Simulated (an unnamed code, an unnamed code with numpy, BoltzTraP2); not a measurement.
# Band extrema and thermoelectric coefficients of MoSe2, part 3 of 3

How do electrons and holes move in MoSe2? Find the band edges, their curvature and the transport coefficients against doping.

unnamed code; DFT PBE, scalar-relativistic, plane waves, PAW.

So far. Step 7 (Effective masses): The refined gap is 0.806 eV, 108 meV under the value on the ground-state mesh, which misses an extremum. Step 8 (Boltzmann transport at constant relaxation time): The thermal density-of-states mass of electrons, 2.1 mₑ, differs from 1.8 mₑ from the curvature and the valley count: higher valleys or non-parabolic bands add states within kT.

The database entry behind the starting cell has ideal inner coordinates that were not refined, so it need not match the best structure at ambient conditions.

### Step 9. BoltzTraP2

BoltzTraP2 reads the same dense bands, as an independent check.

This step: DFT PBE, scalar-relativistic, plane waves, PAW; rigid bands, constant relaxation time (BoltzTraP2 26.3.1).

Started as:

```
btp2 -vv -n 4 interpolate -m 3 -e -0.1 -E 0.1 boltztrap.boltztrap
btp2 -vv -n 4 integrate interpolation.bt2 300:801:250
```

It took 4.8 s on 4 threads of Arm Neoverse V2, shared host; peak memory 0.96 GiB; 3.7 s of CPU time.

Resolved: 1.6 or more steps of the interpolation mesh to the thermal or Fermi wavevector, and some 400 points in the thermal shell; interpolated between the rows of .condtens and .halltens to the stated doping; y agrees with x. Transport, by row:

```csv
T (K),"doping (cm^-3, + holes)",mu - E_VBM (eV),S x (uV/K),S z (uV/K),sigma/tau x (1/(Ω m s)),sigma/tau z (1/(Ω m s)),kappa_e/tau x (W/(m K s)),kappa_e/tau z (W/(m K s)),"R_H xyz, B along z (cm³/C)",resolved by the mesh
300,-1.00e21,0.9822,-51.2,-68.6,3.91e19,5.67e19,2.71e14,4.52e14,-0.00602,no
300,-3.00e20,0.879,-110.3,-135.8,1.35e19,1.88e19,8.25e13,8.82e13,-0.0198,no
300,-1.00e20,0.8278,-187.5,-236.5,4.85e18,5.07e18,2.56e13,2.83e13,-0.0566,no
300,-3.00e19,0.7886,-287.6,-332.3,1.48e18,1.43e18,7.28e12,8.81e12,-0.187,no
300,-1.00e19,0.7578,-381.5,-423.8,4.97e17,4.72e17,2.39e12,2.96e12,-0.559,no
300,-1.00e18,0.6973,-579.5,-620.7,4.98e16,4.70e16,2.36e11,2.95e11,-5.59,no
300,1.00e18,0.0839,487.4,495.8,3.38e16,2.70e16,1.85e11,1.23e11,6.34,no
300,1.00e19,0.0209,291.4,295.5,3.38e17,2.76e17,1.89e12,1.29e12,0.632,no
300,3.00e19,-0.0151,201.6,199.9,1.02e18,8.46e17,5.91e12,4.24e12,0.21,no
300,1.00e20,-0.0725,116,107.8,3.38e18,2.82e18,2.20e13,1.45e13,0.0629,no
300,3.00e20,-0.1627,72.2,41.6,1.00e19,6.14e18,7.13e13,4.85e13,0.0208,no
300,1.00e21,-0.3126,54.7,43.7,3.08e19,2.52e19,2.38e14,1.01e14,0.00643,no
550,-1.00e21,0.9702,-93.7,-104.9,3.75e19,5.87e19,4.41e14,6.71e14,-0.00597,no
550,-3.00e20,0.8572,-170.6,-188.9,1.27e19,1.79e19,1.29e14,1.77e14,-0.0199,no
550,-1.00e20,0.7877,-256.9,-284.3,4.40e18,5.74e18,4.20e13,5.37e13,-0.0589,yes
550,-3.00e19,0.7245,-358,-388.3,1.34e18,1.69e18,1.24e13,1.57e13,-0.195,yes
550,-1.00e19,0.6707,-451.9,-483,4.49e17,5.58e17,4.12e12,5.18e12,-0.584,yes
550,-1.00e18,0.5608,-649.3,-680.9,4.50e16,5.57e16,4.39e11,5.38e11,-5.83,yes
550,1.00e18,0.1958,570.7,554.4,3.36e16,2.59e16,4.25e11,2.92e11,6.3,yes
550,1.00e19,0.0842,374.9,358.3,3.35e17,2.58e17,3.91e12,2.48e12,0.631,yes
550,3.00e19,0.0266,283.6,264.9,1.00e18,7.70e17,1.19e13,7.65e12,0.21,yes
550,1.00e20,-0.049,191.7,168.3,3.33e18,2.45e18,4.19e13,2.75e13,0.0631,no
550,3.00e20,-0.1457,128,110.3,9.83e18,6.17e18,1.32e14,9.10e13,0.0209,yes
550,1.00e21,-0.297,88.6,78.1,3.08e19,1.96e19,4.28e14,2.02e14,0.00624,yes
800,-1.00e21,0.9477,-131.8,-139.2,3.50e19,5.51e19,5.53e14,8.21e14,-0.00597,no
800,-3.00e20,0.8214,-216.3,-231.1,1.16e19,1.72e19,1.68e14,2.38e14,-0.0201,yes
800,-1.00e20,0.732,-305.2,-324.1,4.01e18,5.69e18,5.58e13,7.65e13,-0.06,yes
800,-3.00e19,0.6441,-406.6,-427.3,1.22e18,1.70e18,1.72e13,2.30e13,-0.199,yes
800,-1.00e19,0.5671,-497.3,-520,4.09e17,5.68e17,7.23e12,8.70e12,-0.592,yes
800,-1.00e18,0.4231,-480.7,-592,5.93e16,7.66e16,1.25e13,9.84e12,-3.06,yes
800,1.00e18,0.3116,332,125.4,5.13e16,4.32e16,1.43e13,1.62e13,2.25,yes
800,1.00e19,0.1665,435.5,406,3.29e17,2.33e17,8.26e12,6.46e12,0.62,yes
800,3.00e19,0.087,348.4,323.1,9.80e17,6.86e17,1.93e13,1.18e13,0.209,yes
800,1.00e20,-0.0092,253.7,228.7,3.24e18,2.20e18,6.32e13,3.71e13,0.0629,yes
800,3.00e20,-0.1171,180.6,160,9.54e18,5.95e18,1.90e14,1.05e14,0.0209,yes
800,1.00e21,-0.2732,125,101,2.99e19,1.73e19,5.86e14,2.38e14,0.00618,yes
```

### Step 10. Transport again, with the gap or the interpolation changed

A gap that is too small overstates the minority carriers when hot, so the conduction bands are shifted up rigidly.

This step: DFT PBE, scalar-relativistic, plane waves, PAW (unnamed code with numpy post-processing).

This step gave:

* gap used: 1.149 eV

Mean of the diagonal. Table of Seebeck coefficient by n-type doping:

| n-type doping (cm^-3) | 300 K (μV/K) | 600 K (μV/K) | 900 K (μV/K) |
| --- | --- | --- | --- |
| 1.0e17 | -785 | -867 | -420 |
| 1.0e18 | -587 | -670 | -696 |
| 3.0e18 | -492 | -575 | -624 |
| 1.0e19 | -389 | -471 | -523 |
| 3.0e19 | -296 | -377 | -429 |
| 1.0e20 | -197 | -276 | -327 |
| 3.0e20 | -117 | -187 | -236 |
| 1.0e21 | -54.5 | -105 | -147 |

Mean of the diagonal. Table of Seebeck coefficient by p-type doping:

| p-type doping (cm^-3) | 300 K (μV/K) | 600 K (μV/K) | 900 K (μV/K) |
| --- | --- | --- | --- |
| 1.0e17 | 687 | 776 | 34.3 |
| 1.0e18 | 489 | 579 | 594 |
| 3.0e18 | 394 | 484 | 551 |
| 1.0e19 | 292 | 381 | 454 |
| 3.0e19 | 201 | 289 | 362 |
| 1.0e20 | 111 | 196 | 266 |
| 3.0e20 | 61.1 | 133 | 192 |
| 1.0e21 | 51.4 | 94 | 129 |

Settings: bands on 18×18×4 points, 759 star functions (5 a point), sums on 120×120×24; conduction bands shifted by 0.34 eV, to a gap of 1.15 eV (a typed value near the measured gaps).

For p-type 1e18 cm⁻³ at 900 K the Seebeck coefficient goes from 31 to 594 µV/K.

### Step 11. Results

```
gap                                                      : 0.806 eV, indirect
valence-band maximum                                     : Γ
conduction-band minimum                                  : Γ–K at 0.55
electron masses (mₑ)                                     : 0.482, 0.495, 0.703
electron valleys                                         : 6
hole masses (mₑ)                                         : 0.811, 0.811, 1.47
Seebeck coefficient at 300 K, n-type 1e19 cm⁻³ (x, y, z) : -380, -380, -407 µV/K
Seebeck coefficient at 300 K, p-type 1e19 cm⁻³ (x, y, z) : 289, 289, 297 µV/K
```

What this shows: MoSe2 has an indirect gap of 0.81 eV at this level, from Γ to Γ–K at 0.55, with conductivity masses of 0.54 mₑ (from the curvature) for electrons and 0.95 mₑ for holes. At 1e20 cm⁻³ and 300 K the power factor over τ is larger for electrons, by a factor of 4.8; equal relaxation times are assumed, which favours heavy bands. At low doping and high temperature, carriers excited across this gap cut the Seebeck coefficient and raise the Lorenz number. Between 1e17 and 1e18 cm⁻³ the Seebeck coefficient of holes falls by 198 µV/K, the (k/e) ln 10 = 198 µV/K a decade of a non-degenerate gas. Semilocal functionals usually give gaps that are too small, and light masses that are too light along with them. Spin–orbit coupling is left out, which can shift and split bands of the heavier elements. The cell is held at the given size, where this functional leaves a pressure of 2.9 GPa; gaps, masses and elastic constants belong to that cell. If the crystal is layered, the relaxed spacing and all that follows from it lack the dispersion forces that bind the layers.

Comparison with the measured values:

```
                 quantity  measured              PBE
band gap (least gap) (eV)      1.16  0.81 (-0.35 eV)
```

Measured values from arxiv:2208.02505 (2022).

How well it matches: The band gap is off by -0.35 eV: fair agreement. Local and semilocal functionals usually give gaps below the measured ones. An optical gap can lie under the band gap by the exciton's binding. Zero-point and thermal motion shift the measured gap.

[Launcher and loader lines and one remark on files are left out of these logs.]

[Logs are printed without paths, hosts, clocks, repeated set-up lines and the standing remarks that a program may print on its own settings, such as how far it seeks lower states.]

[Hosts, paths, dates, database ids (printed as entryN), source tags and the programs' standing remarks are cut or masked in the printed files.]
